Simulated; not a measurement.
# The substitutional impurity P_F in MgF2 (P4_2/mnm) at charge −2

How does the lattice of MgF2 (P4_2/mnm) respond to P_F at charge −2, and which states lie at the filling edge? The model is a cell of 72 host atoms with 1 F taken out and 1 P put in.

Main program and level: unnamed code; plane-wave PAW DFT, PBEsol; relaxation and single points of a defect supercell at fixed charge in a uniform background.

**1. Set-up**

The cell holds 72 atoms: 24 Mg, 47 F and 1 P. Its edges and angles: a = 9.279 Å, b = 9.279 Å, c = 9.191 Å, α = 90.0°, β = 90.0°, γ = 90.0°. It derives from MgF2 (space group P4_2/mnm). Nearest the centre at fractional (0.402, 0.598, 0.500): P28 at 0.00 Å, Mg25 at 1.99 Å, Mg62 at 2.00 Å, Mg68 at 2.00 Å, F48 at 2.58 Å, F29 at 2.82 Å, F15 at 2.82 Å, F35 at 2.82 Å. The cell carries charge −2.

As a file:

```xyz
72
Lattice="9.2787 0.0000 0.0000 0.0000 9.2787 0.0000 0.0000 0.0000 9.1909" Properties=species:S:1:pos:R:3 pbc="T T T"
Mg    2.3197    2.3197    1.5318
Mg    0.0000    0.0000    0.0000
F     3.2315    3.2315    0.0000
F     3.7276    0.9118    1.5318
F     1.4079    1.4079    0.0000
F     0.9118    3.7276    1.5318
Mg    2.3197    2.3197    4.5955
Mg    0.0000    0.0000    3.0636
F     3.2315    3.2315    3.0636
F     3.7276    0.9118    4.5955
F     1.4079    1.4079    3.0636
F     0.9118    3.7276    4.5955
Mg    2.3197    2.3197    7.6591
Mg    0.0000    0.0000    6.1273
F     3.2315    3.2315    6.1273
F     3.7276    0.9118    7.6591
F     1.4079    1.4079    6.1273
F     0.9118    3.7276    7.6591
Mg    2.3197    6.9591    1.5318
Mg    0.0000    4.6394    0.0000
F     3.2315    7.8709    0.0000
F     3.7276    5.5512    1.5318
F     1.4079    6.0472    0.0000
F     0.9118    8.3669    1.5318
Mg    2.3197    6.9591    4.5955
Mg    0.0000    4.6394    3.0636
F     3.2315    7.8709    3.0636
P     3.7276    5.5512    4.5955
F     1.4079    6.0472    3.0636
F     0.9118    8.3669    4.5955
Mg    2.3197    6.9591    7.6591
Mg    0.0000    4.6394    6.1273
F     3.2315    7.8709    6.1273
F     3.7276    5.5512    7.6591
F     1.4079    6.0472    6.1273
F     0.9118    8.3669    7.6591
Mg    6.9591    2.3197    1.5318
Mg    4.6394    0.0000    0.0000
F     7.8709    3.2315    0.0000
F     8.3669    0.9118    1.5318
F     6.0472    1.4079    0.0000
F     5.5512    3.7276    1.5318
Mg    6.9591    2.3197    4.5955
Mg    4.6394    0.0000    3.0636
F     7.8709    3.2315    3.0636
F     8.3669    0.9118    4.5955
F     6.0472    1.4079    3.0636
F     5.5512    3.7276    4.5955
Mg    6.9591    2.3197    7.6591
Mg    4.6394    0.0000    6.1273
F     7.8709    3.2315    6.1273
F     8.3669    0.9118    7.6591
F     6.0472    1.4079    6.1273
F     5.5512    3.7276    7.6591
Mg    6.9591    6.9591    1.5318
Mg    4.6394    4.6394    0.0000
F     7.8709    7.8709    0.0000
F     8.3669    5.5512    1.5318
F     6.0472    6.0472    0.0000
F     5.5512    8.3669    1.5318
Mg    6.9591    6.9591    4.5955
Mg    4.6394    4.6394    3.0636
F     7.8709    7.8709    3.0636
F     8.3669    5.5512    4.5955
F     6.0472    6.0472    3.0636
F     5.5512    8.3669    4.5955
Mg    6.9591    6.9591    7.6591
Mg    4.6394    4.6394    6.1273
F     7.8709    7.8709    6.1273
F     8.3669    5.5512    7.6591
F     6.0472    6.0472    6.1273
F     5.5512    8.3669    7.6591
```

Screening for the image-charge correction: ε∞ = (2.03, 2.03, 2.06), ε0 = (5.73, 5.73, 4.84), from a response run on this crystal (DFPT, PBEsol) at that run's own cell.

The cell's shortest repeat is 9.2 Å.

**2. Geometry, PBEsol**

Each atom starts 0.05 Å or so off its site in a random direction: a symmetric start keeps its symmetry, and would miss off-centre moves and Jahn–Teller distortions. Forces are taken at one point at (¼, ¼, ¼). The cell holds 2 electrons more than the neutral one, with a uniform background that keeps it neutral on the whole.

Input file qm2.relax/input.yaml:

```yaml
crystal:
  lattice:
    - [4.63936861, 0.0, 0.0]
    - [0.0, 4.63936861, 0.0]
    - [0.0, 0.0, 3.06364118]
  atoms:
    - { symbol: Mg, position: [0.5, 0.5, 0.5] }
    - { symbol: Mg, position: [0.0, 0.0, 0.0] }
    - { symbol: F, position: [0.69653738, 0.69653738, 0.0] }
    - { symbol: F, position: [0.80346262, 0.19653738, 0.5] }
    - { symbol: F, position: [0.30346262, 0.30346262, 0.0] }
    - { symbol: F, position: [0.19653738, 0.80346262, 0.5] }
  supercell: [2, 2, 3]
  defects: [{ substitution: { at: 27, symbol: P } }]
total_charge: -2
basis:
  ecutwfc: 420
  xc_grid: 2
hamiltonian:
  xc: pbesol
  pseudopotentials: { kind: paw, paw: { folder: soft_1 }, xc_functional: pbe }
kpoints:
  mp_grid: { grid: [1, 1, 1], shift: [0.25, 0.25, 0.25] }
scf:
  occupations: { method: fixed }
  max_iter: 60
output:
  forces: true
  charged_corrections: { epsilon: [2.03, 2.03, 2.06], static_epsilon: [5.73, 5.73, 4.84] }
relax:
  f_tol: 0.02
  max_steps: 80
  random_displacement: { amplitude: 0.05, seed: 603 }
checkpoint:
  write: "../qm2.relax.run"
  compress: false
  write_wavefunctions: true
  write_every: 100000
```

The run is started by

```console
$ dft run input.yaml --threads 4 --pin off --max-ram 15073MiB --backend cpu --events-out ev --progress --plain --runs-dir out
```

Numbers of over 12 decimals in the logs are rounded to 6 here.

What it wrote:

```text
[... repeated set-up lines and file paths are left out, and long positions are rounded to six places ...]
Engine: dft, aarch64-unknown-linux-gnu
Pseudopotentials: kind: paw
Pseudopotential: Mg, paw, valence charge 10, recommended cutoff 420 eV (normal), soft_1/Mg.paw
Pseudopotential: F, paw, valence charge 7, recommended cutoff 420 eV (normal), soft_1/F.paw
Pseudopotential: P, paw, valence charge 5, recommended cutoff 420 eV (normal), soft_1/P.paw
Functional definition: PBEsol
  exchange = pbesol_x
  correlation = pbesol_c
Crystal: 72 atoms, lattice volume = 791.292 Å³
Basis set: ecut = 420 eV, 15483 PW (Γ), exchange–correlation on 128×128×128 points (8 copies of the dense FFT grid, shifted against one another)
Bands: 360, of which v1, the nominal top of the filled ones, is band 288 counted from 1 (287 counted from 0)
Symmetry: 1 space group operations
k-points: 1
Non-local potential: Mg, projectors of the file, l = 0: 3, l = 1: 2, l = 2: 1
Non-local potential: F, projectors of the file, l = 0: 2, l = 1: 2, l = 2: 1
Non-local potential: P, projectors of the file, l = 0: 2, l = 1: 2, l = 2: 1
PAW form: soft (Blöchl's): semilocal exchange-correlation on the pseudo side does not see the compensation charge
PAW frozen core: Mg, regenerated for the run's functional, and the local potential with it (the file was generated under x = pbe(κ = 0.804, μ = 0.219515), c = pbe(β = 0.066725))
PAW frozen core: F, regenerated for the run's functional, and the local potential with it (the file was generated under x = pbe(κ = 0.804, μ = 0.219515), c = pbe(β = 0.066725))
PAW frozen core: P, regenerated for the run's functional, and the local potential with it (the file was generated under x = pbe(κ = 0.804, μ = 0.219515), c = pbe(β = 0.066725))
PAW one-centre angular grid: Mg, 110 points (default); XC on 64 Gauss nodes
PAW one-centre angular grid: F, 110 points (default); XC on 64 Gauss nodes
PAW one-centre angular grid: P, 110 points (default); XC on 64 Gauss nodes
Initial density: superposition of atomic densities (chi_scale 0.1, normalization cell, long waves kept (reshape's long-wave potential 0.68 eV rms))
Initial wavefunctions: pseudopotential atomic-orbital guess
Functional: x = pbesol(κ = 0.804, μ = 0.123457), c = pbesol(β = 0.046)
SCF iter   1: F=—  HF=-84389.493713 eV  |F-HF|=—  |Δ(HF+E_count)|=         —  Δρ=1.28e-1  dr2=1.32e2  ethr=3.10e-3  ⟨swp⟩=7.0  Hψ=1088  notcnv=0  defer=68
preconditioner: auto → Resta (q_TF=auto, 2.588 Å⁻¹)  ε∞=3.1  [insulator: Δε(μ)=4.829 eV  Ē_g=17.854 eV  n_scr=250 (ndim 8)  ℏωp=25.9 eV  f_vac=0.003  ε∞_Penn≈3.1]
SCF iter   2: F=—  HF=-84350.340133 eV  |F-HF|=—  |Δ(HF+E_count)|=    3.92e1  Δρ=4.92e-2  dr2=2.72e1  ethr=3.10e-3  ⟨swp⟩=3.0  Hψ=680  notcnv=0  defer=69
SCF iter   3: F=—  HF=-84343.296463 eV  |F-HF|=—  |Δ(HF+E_count)|=    7.04e0  Δρ=2.03e-2  dr2=4.42e0  ethr=3.10e-3  ⟨swp⟩=2.0  Hψ=589  notcnv=0  defer=68
SCF iter   4: F=—  HF=-84342.629942 eV  |F-HF|=—  |Δ(HF+E_count)|=   6.67e-1  Δρ=1.38e-2  dr2=5.81e0  ethr=7.68e-4  ⟨swp⟩=3.0  Hψ=655  notcnv=0  defer=68
SCF iter   5: F=—  HF=-84342.710668 eV  |F-HF|=—  |Δ(HF+E_count)|=   8.07e-2  Δρ=9.21e-3  dr2=2.31e0  ethr=7.68e-4  ⟨swp⟩=2.0  Hψ=531  notcnv=0  defer=69
SCF iter   6: F=—  HF=-84342.489518 eV  |F-HF|=—  |Δ(HF+E_count)|=   2.21e-1  Δρ=6.45e-3  dr2=1.47e0  ethr=4.01e-4  ⟨swp⟩=1.0  Hψ=384  notcnv=0  defer=69
SCF iter   7: F=—  HF=-84342.305823 eV  |F-HF|=—  |Δ(HF+E_count)|=   1.84e-1  Δρ=4.46e-3  dr2=7.09e-1  ethr=2.55e-4  ⟨swp⟩=2.0  Hψ=297  notcnv=0  defer=70
SCF iter   8: F=—  HF=-84342.218550 eV  |F-HF|=—  |Δ(HF+E_count)|=   8.73e-2  Δρ=2.39e-3  dr2=2.38e-1  ethr=1.23e-4  ⟨swp⟩=2.0  Hψ=386  notcnv=0  defer=70
SCF iter   9: F=—  HF=-84342.185799 eV  |F-HF|=—  |Δ(HF+E_count)|=   3.28e-2  Δρ=3.32e-4  dr2=2.18e-3  ethr=4.13e-5  ⟨swp⟩=3.0  Hψ=301  notcnv=0  defer=70
SCF iter  10: F=—  HF=-84342.187486 eV  |F-HF|=—  |Δ(HF+E_count)|=   1.69e-3  Δρ=2.01e-4  dr2=2.77e-4  ethr=3.79e-7  ⟨swp⟩=2.0  Hψ=531  notcnv=0  defer=70
SCF iter  11: F=—  HF=-84342.187452 eV  |F-HF|=—  |Δ(HF+E_count)|=   3.33e-5  Δρ=8.10e-5  dr2=2.12e-4  ethr=4.81e-8  ⟨swp⟩=2.0  Hψ=447  notcnv=0  defer=70
SCF iter  12: F=-84342.187423 eV  HF=-84342.187430 eV  |F-HF|=7.14e-6  |Δ(HF+E_count)|=   2.23e-5  Δρ=1.79e-5  dr2=8.72e-6  ethr=1.74e-9  ⟨swp⟩=3.0  Hψ=1291  notcnv=0
SCF 1 converged in 12 iterations: F = -84342.187423 eV  dr2 = 8.72e-6
  greatest PAW one-centre occupation: 1.000 electrons in one spin orbital (limit 2), on the Mg atom at site 61 (counted from 0), in its partial waves of l = 1
relax step   1: F+E_penalty+E_count = -84342.18742302 eV  Δ(F+E_penalty+E_count) = +0.000e0 eV  max|allowed force component| = 4.651e0 eV/Å  Δτ_max = 0.0000 Å  (12 SCF iters, dr2 threshold 1.00e-5 eV, accepted)
[... the SCF cycles and remarks between the steps are left out from here to the last step ...]
relax step   2: F+E_penalty+E_count = -84346.07543998 eV  Δ(F+E_penalty+E_count) = -3.888e0 eV  max|allowed force component| = 1.328e0 eV/Å  Δτ_max = 0.1962 Å  (6 SCF iters, dr2 threshold 1.00e-4 eV, accepted)
relax step   3: F+E_penalty+E_count = -84348.02210427 eV  Δ(F+E_penalty+E_count) = -1.947e0 eV  max|allowed force component| = 7.526e-1 eV/Å  Δτ_max = 0.2000 Å  (6 SCF iters, dr2 threshold 1.00e-4 eV, accepted)
relax step   4: F+E_penalty+E_count = -84348.35758162 eV  Δ(F+E_penalty+E_count) = -3.355e-1 eV  max|allowed force component| = 4.939e-1 eV/Å  Δτ_max = 0.2000 Å  (6 SCF iters, dr2 threshold 4.62e-5 eV, accepted)
relax step   5: F+E_penalty+E_count = -84348.45844066 eV  Δ(F+E_penalty+E_count) = -1.009e-1 eV  max|allowed force component| = 3.672e-1 eV/Å  Δτ_max = 0.1950 Å  (6 SCF iters, dr2 threshold 7.83e-5 eV, accepted)
relax step   6: F+E_penalty+E_count = -84348.61441424 eV  Δ(F+E_penalty+E_count) = -1.560e-1 eV  max|allowed force component| = 4.131e-1 eV/Å  Δτ_max = 0.1956 Å  (6 SCF iters, dr2 threshold 5.81e-5 eV, accepted)
relax step   7: F+E_penalty+E_count = -84348.85895417 eV  Δ(F+E_penalty+E_count) = -2.445e-1 eV  max|allowed force component| = 3.034e-1 eV/Å  Δτ_max = 0.2000 Å  (6 SCF iters, dr2 threshold 9.43e-5 eV, accepted)
relax step   8: F+E_penalty+E_count = -84349.05769601 eV  Δ(F+E_penalty+E_count) = -1.987e-1 eV  max|allowed force component| = 1.266e-1 eV/Å  Δτ_max = 0.2000 Å  (6 SCF iters, dr2 threshold 4.96e-5 eV, accepted)
relax step   9: F+E_penalty+E_count = -84349.11090070 eV  Δ(F+E_penalty+E_count) = -5.320e-2 eV  max|allowed force component| = 1.754e-1 eV/Å  Δτ_max = 0.2000 Å  (7 SCF iters, dr2 threshold 2.79e-6 eV, accepted)
relax step  10: F+E_penalty+E_count = -84349.12320781 eV  Δ(F+E_penalty+E_count) = -1.231e-2 eV  max|allowed force component| = 2.225e-2 eV/Å  Δτ_max = 0.0313 Å  (5 SCF iters, dr2 threshold 5.36e-6 eV, accepted)
SCF iter   1: F=—  HF=-84349.122049 eV  |F-HF|=—  |Δ(HF+E_count)|=         —  Δρ=3.24e-4  dr2=3.85e-4  ethr=1.42e-6  ⟨swp⟩=4.0  Hψ=637  notcnv=0  defer=70
SCF iter   2: F=—  HF=-84349.121994 eV  |F-HF|=—  |Δ(HF+E_count)|=   5.55e-5  Δρ=1.68e-4  dr2=1.00e-4  ethr=6.68e-8  ⟨swp⟩=2.0  Hψ=587  notcnv=0  defer=69
SCF iter   3: F=—  HF=-84349.121978 eV  |F-HF|=—  |Δ(HF+E_count)|=   1.54e-5  Δρ=2.62e-5  dr2=3.26e-6  ethr=1.74e-8  ⟨swp⟩=2.0  Hψ=556  notcnv=0  defer=69
SCF iter   4: F=—  HF=-84349.123546 eV  |F-HF|=—  |Δ(HF+E_count)|=   1.57e-3  Δρ=1.15e-5  dr2=5.52e-7  ethr=5.67e-10  ⟨swp⟩=2.0  Hψ=560  notcnv=0  defer=69
SCF iter   5: F=-84349.123546 eV  HF=-84349.123546 eV  |F-HF|=7.39e-9  |Δ(HF+E_count)|=   2.38e-8  Δρ=2.63e-6  dr2=4.20e-8  ethr=1.74e-11  ⟨swp⟩=4.0  Hψ=1143  notcnv=0
SCF 11 converged in 5 iterations: F = -84349.123546 eV  dr2 = 4.20e-8
relax step  11: F+E_penalty+E_count = -84349.12354556 eV  Δ(F+E_penalty+E_count) = -3.378e-4 eV  max|allowed force component| = 3.401e-3 eV/Å  Δτ_max = 0.0035 Å  (5 SCF iters, accepted)
NSCF: frozen V_eff on 1 k-points
the band table was solved once a step of the walk had ended and its energy, with any forces and stress, was formed, with the checks that follow a solve (1512 applications of the Hamiltonian). They found nothing against the state; [...]
SCF converged after 5 iterations
Free energy (F): -84349.123546 eV
Harris-Foulkes:  -84349.123546 eV  (|F-HF|=7.39e-9)
Internal energy: -84349.123546 eV  (E = F + TS)
E sigma→0 (E₀):  -84349.123546 eV
Fermi energy:    7.005724 eV
--- Per-component energies (eV) ---
  E_band       = -9754.745704
  E_kinetic    = 11148.954235
  E_local      = -65979.706584  (includes V_loc(G=0)·N_el)
  E_nonlocal   = 8839.902763
  E_hartree    = 23117.617064
  E_xc         = -4323.499413
  E_vxc        = -5552.999831  (∫ρ·V_xc dr)
  E_paw        = -16820.761763  (= ΣΔE_a)
  E_vpaw       = -4446.163357  (= ΣTr[D̂ρ^β])
  E_aug_tail   = 0.029314  (compensation charges beyond the density's cutoff)
  E_ewald      = -40335.112759
  E_core_change = 3.453597  (= ΣΔE_core)
  E_smearing   = -0.000000  (= −TS)
  E_closure    = -0.000000  (closes the sum)
  E_deformation_potential = -26.051603  (in the stress; not in F)
  Σ components = -84349.123546   (vs F -84349.123546, Δ=0.00e0)
--- Forces (eV/Å), atoms counted from 1 ---
  atom   1  Mg    -0.00284303    -0.00057352     0.00003596
  atom   2  Mg    -0.00280268    -0.00107074    -0.00008730
  [... 12 atoms left out ...]
  atom  15  F     -0.00016488     0.00059545    -0.00091903
  [... 9 atoms left out ...]
  atom  25  Mg    -0.00269681     0.00065577    -0.00050777
  [... 2 atoms left out ...]
  atom  28  P      0.00266103    -0.00176470    -0.00079674
  atom  29  F      0.00209615     0.00084598    -0.00015049
  [... 3 atoms left out ...]
  atom  33  F      0.00002172     0.00083898    -0.00008970
  [... 1 atom left out ...]
  atom  35  F      0.00152645     0.00169177     0.00024434
  [... 12 atoms left out ...]
  atom  48  F     -0.00108455    -0.00000705    -0.00019884
  [... 13 atoms left out ...]
  atom  62  Mg     0.00212786    -0.00015557    -0.00004363
  [... 5 atoms left out ...]
  atom  68  Mg     0.00242250    -0.00049104     0.00109287
  [... 2 atoms left out ...]
  atom  71  F     -0.00162661    -0.00032698    -0.00029120
  [... 1 atom left out ...]
  max |Σ_I F_I| component: 1.15e-4 eV/Å
--- Charged-cell corrections in eV (Makov–Payne, q = -2.000 e, ε = [5.730, 5.730, 4.840]) ---
  F (periodic)     = -84349.123546  (uncorrected; the corrections below are reported, never added to it)
  E_corr1          = +1.627891  (monopole, q²α_M/2ε̄L, of the cell on which ε is isotropic)
  F Makov-Payne    = -84347.495655  (F + E_corr1; no measured alignment; for a localised charge, not one spread in a band: unchecked)
  no potential alignment in this run, which stands beside a crystal: run the host's input off dft write-host-input, and read the two finished runs by dft place-levels (neither reads a slab, a wire or a sheet, whose cell leaves a vacuum)
--- Band table (eV) ---
  k-point 0: bands = ["-68.4099", "-68.4090", "-68.3613", "-68.3576", [... 352 left out ...] "17.9114", "17.9305", "17.9962", "18.0376"]
--- Relaxed structure (11 steps of the walk, 11 accepted, 0 SCFs on fresh bases) ---
  F+E_penalty+E_count = -84349.12354556 eV   max|allowed force component| = 3.401e-3 eV/Å
  atoms:
    - { symbol: Mg, position: [0.255908, 0.244547, 0.163601] }
    - { symbol: Mg, position: [-0.001891, 0.006739, -0.000552] }
    [... 12 atoms left out ...]
    - { symbol: F, position: [0.393230, 0.300220, 0.691062] }
    [... 9 atoms left out ...]
    - { symbol: Mg, position: [0.234540, 0.771585, 0.499422] }
    [... 2 atoms left out ...]
    - { symbol: P, position: [0.298240, 0.530386, 0.499524] }
    - { symbol: F, position: [0.107209, 0.698543, 0.310994] }
    [... 3 atoms left out ...]
    - { symbol: F, position: [0.347165, 0.855662, 0.668090] }
    [... 1 atom left out ...]
    - { symbol: F, position: [0.107197, 0.698614, 0.687901] }
    [... 12 atoms left out ...]
    - { symbol: F, position: [0.617472, 0.408363, 0.499450] }
    [... 13 atoms left out ...]
    - { symbol: Mg, position: [0.496870, 0.490892, 0.331768] }
    [... 5 atoms left out ...]
    - { symbol: Mg, position: [0.496928, 0.490796, 0.667164] }
    [... 2 atoms left out ...]
    - { symbol: F, position: [0.649422, 0.653615, 0.666489] }
    [... 1 atom left out ...]
```

Run time: 2.3 min. Hardware: 4 threads of Arm Neoverse V1, shared host; peak memory 1.8 GiB.

The steps of the relaxation:

| step | energy less that of the first step (eV) | largest force component (eV/Å) |
| --- | --- | --- |
| 1 | 0.0000 | 4.6512 |
| 2 | -3.8880 | 1.3284 |
| 3 | -5.8347 | 0.7526 |
| 4 | -6.1702 | 0.4939 |
| 5 | -6.2710 | 0.3672 |
| 6 | -6.4270 | 0.4131 |
| 7 | -6.6715 | 0.3034 |
| 8 | -6.8703 | 0.1266 |
| 9 | -6.9235 | 0.1754 |
| 10 | -6.9358 | 0.0222 |
| 11 | -6.9361 | 0.0034 |

The atoms that moved most (Å, from the sites as typed, ahead of the random displacement, the mean shift of all atoms taken out):

| atom | dx | dy | dz | length |
| --- | --- | --- | --- | --- |
| P28 | -0.960 | -0.636 | 0.001 | 1.151 |
| F15 | 0.418 | -0.452 | 0.229 | 0.657 |
| F9 | 0.417 | -0.451 | -0.229 | 0.655 |
| F12 | -0.485 | -0.419 | 0.000 | 0.641 |
| F35 | -0.413 | 0.429 | 0.200 | 0.628 |
| F29 | -0.413 | 0.429 | -0.200 | 0.628 |
| Mg25 | -0.143 | 0.195 | 0.000 | 0.241 |
| F16 | -0.038 | -0.171 | 0.103 | 0.203 |

The largest force component ends at 0.0034 eV/Å, within the tolerance of 0.02 eV/Å. The energy fell by 6.94 eV, counted from the randomly displaced start.

Neighbours of P28 at the end:

| atom | distance (Å) |
| --- | --- |
| Mg25 | 2.315 |
| Mg68 | 2.431 |
| Mg62 | 2.431 |
| Mg7 | 2.491 |
| F12 | 2.839 |
| F9 | 2.904 |
| F15 | 2.905 |
| F35 | 2.929 |
| F29 | 2.929 |
| Mg32 | 2.986 |
| Mg26 | 2.988 |

[end of part 1 of 2]

[Logs are printed without paths, hosts, clocks, repeated set-up lines and the standing remarks that a program may print on its own settings, such as how far it seeks lower states.]

[Hosts, paths, dates, database ids (printed as entryN), source tags and the programs' standing remarks are cut or masked in the printed files.]

[A defect's name tells the site on which it was built; relaxed atoms can leave that site.]

[For some hosts the program warned that the k-mesh of the response run may be too coarse for force constants and the static dielectric constant; such warnings are not shown here.]
